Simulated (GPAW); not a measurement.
Planning a run of GPAW 26.7.0 on Cs3Bi (Fm-3m). The input:

```python
import json
import numpy as np
from gpaw.mpi import world
from gpaw.response.g0w0 import G0W0

gw = G0W0('full.gpw',
    filename='gw',
    kpts=[0, 1],
    bands=(19, 23),
    ecut=100.0,
    integrate_gamma='WS',
    ppa=True,
    ecut_extrapolation=True)
gw.calculate()
res = {mode: {k: v for k, v in r.items() if k != 'sigma_eskwn'}
       for mode, r in gw.all_results.items()}

if world.rank == 0:
    with open('result.json', 'w') as f:
        json.dump(res, f, default=lambda x: x.tolist())
```

```sh
mpirun -n 4 gpaw python run.py
```

The stored states that it reads are on a 2×2×2 mesh. It takes space group Fm-3m (No. 225, cubic). Conventional cell: a = 9.393 Å, b = 9.393 Å, c = 9.393 Å, α = 90.00°, β = 90.00°, γ = 90.00°. Nearest to Cs lie 4 Bi at 4.07 Å and 4 Cs at 4.07 Å. Nearest to Cs lie 8 Cs at 4.07 Å. Bi has 8 Cs at 4.07 Å nearest. Farther neighbours are not listed.

Question: How long will it take on 4 MPI ranks of Arm Neoverse V2, shared host, and how much memory?

It took 2.7 min; on shared hardware allow 80 s to 5.3 min. Peak host memory was 3.1 GiB.

The screening grows as filled bands × empty bands × pairs of k points, times the square of the screening basis for the matrix.

[Paths, hosts, dates, memory and timing lines, banners, echoed tables and standing remarks are left out of the program output.]

[Logs are printed without paths, hosts, clocks, repeated set-up lines and the standing remarks that a program may print on its own settings, such as how far it seeks lower states.]

[Runs of the session that timed out or met a known fault of the program may be left out.]

[Hosts, paths, dates, database ids (printed as entryN), source tags and the programs' standing remarks are cut or masked in the printed files.]
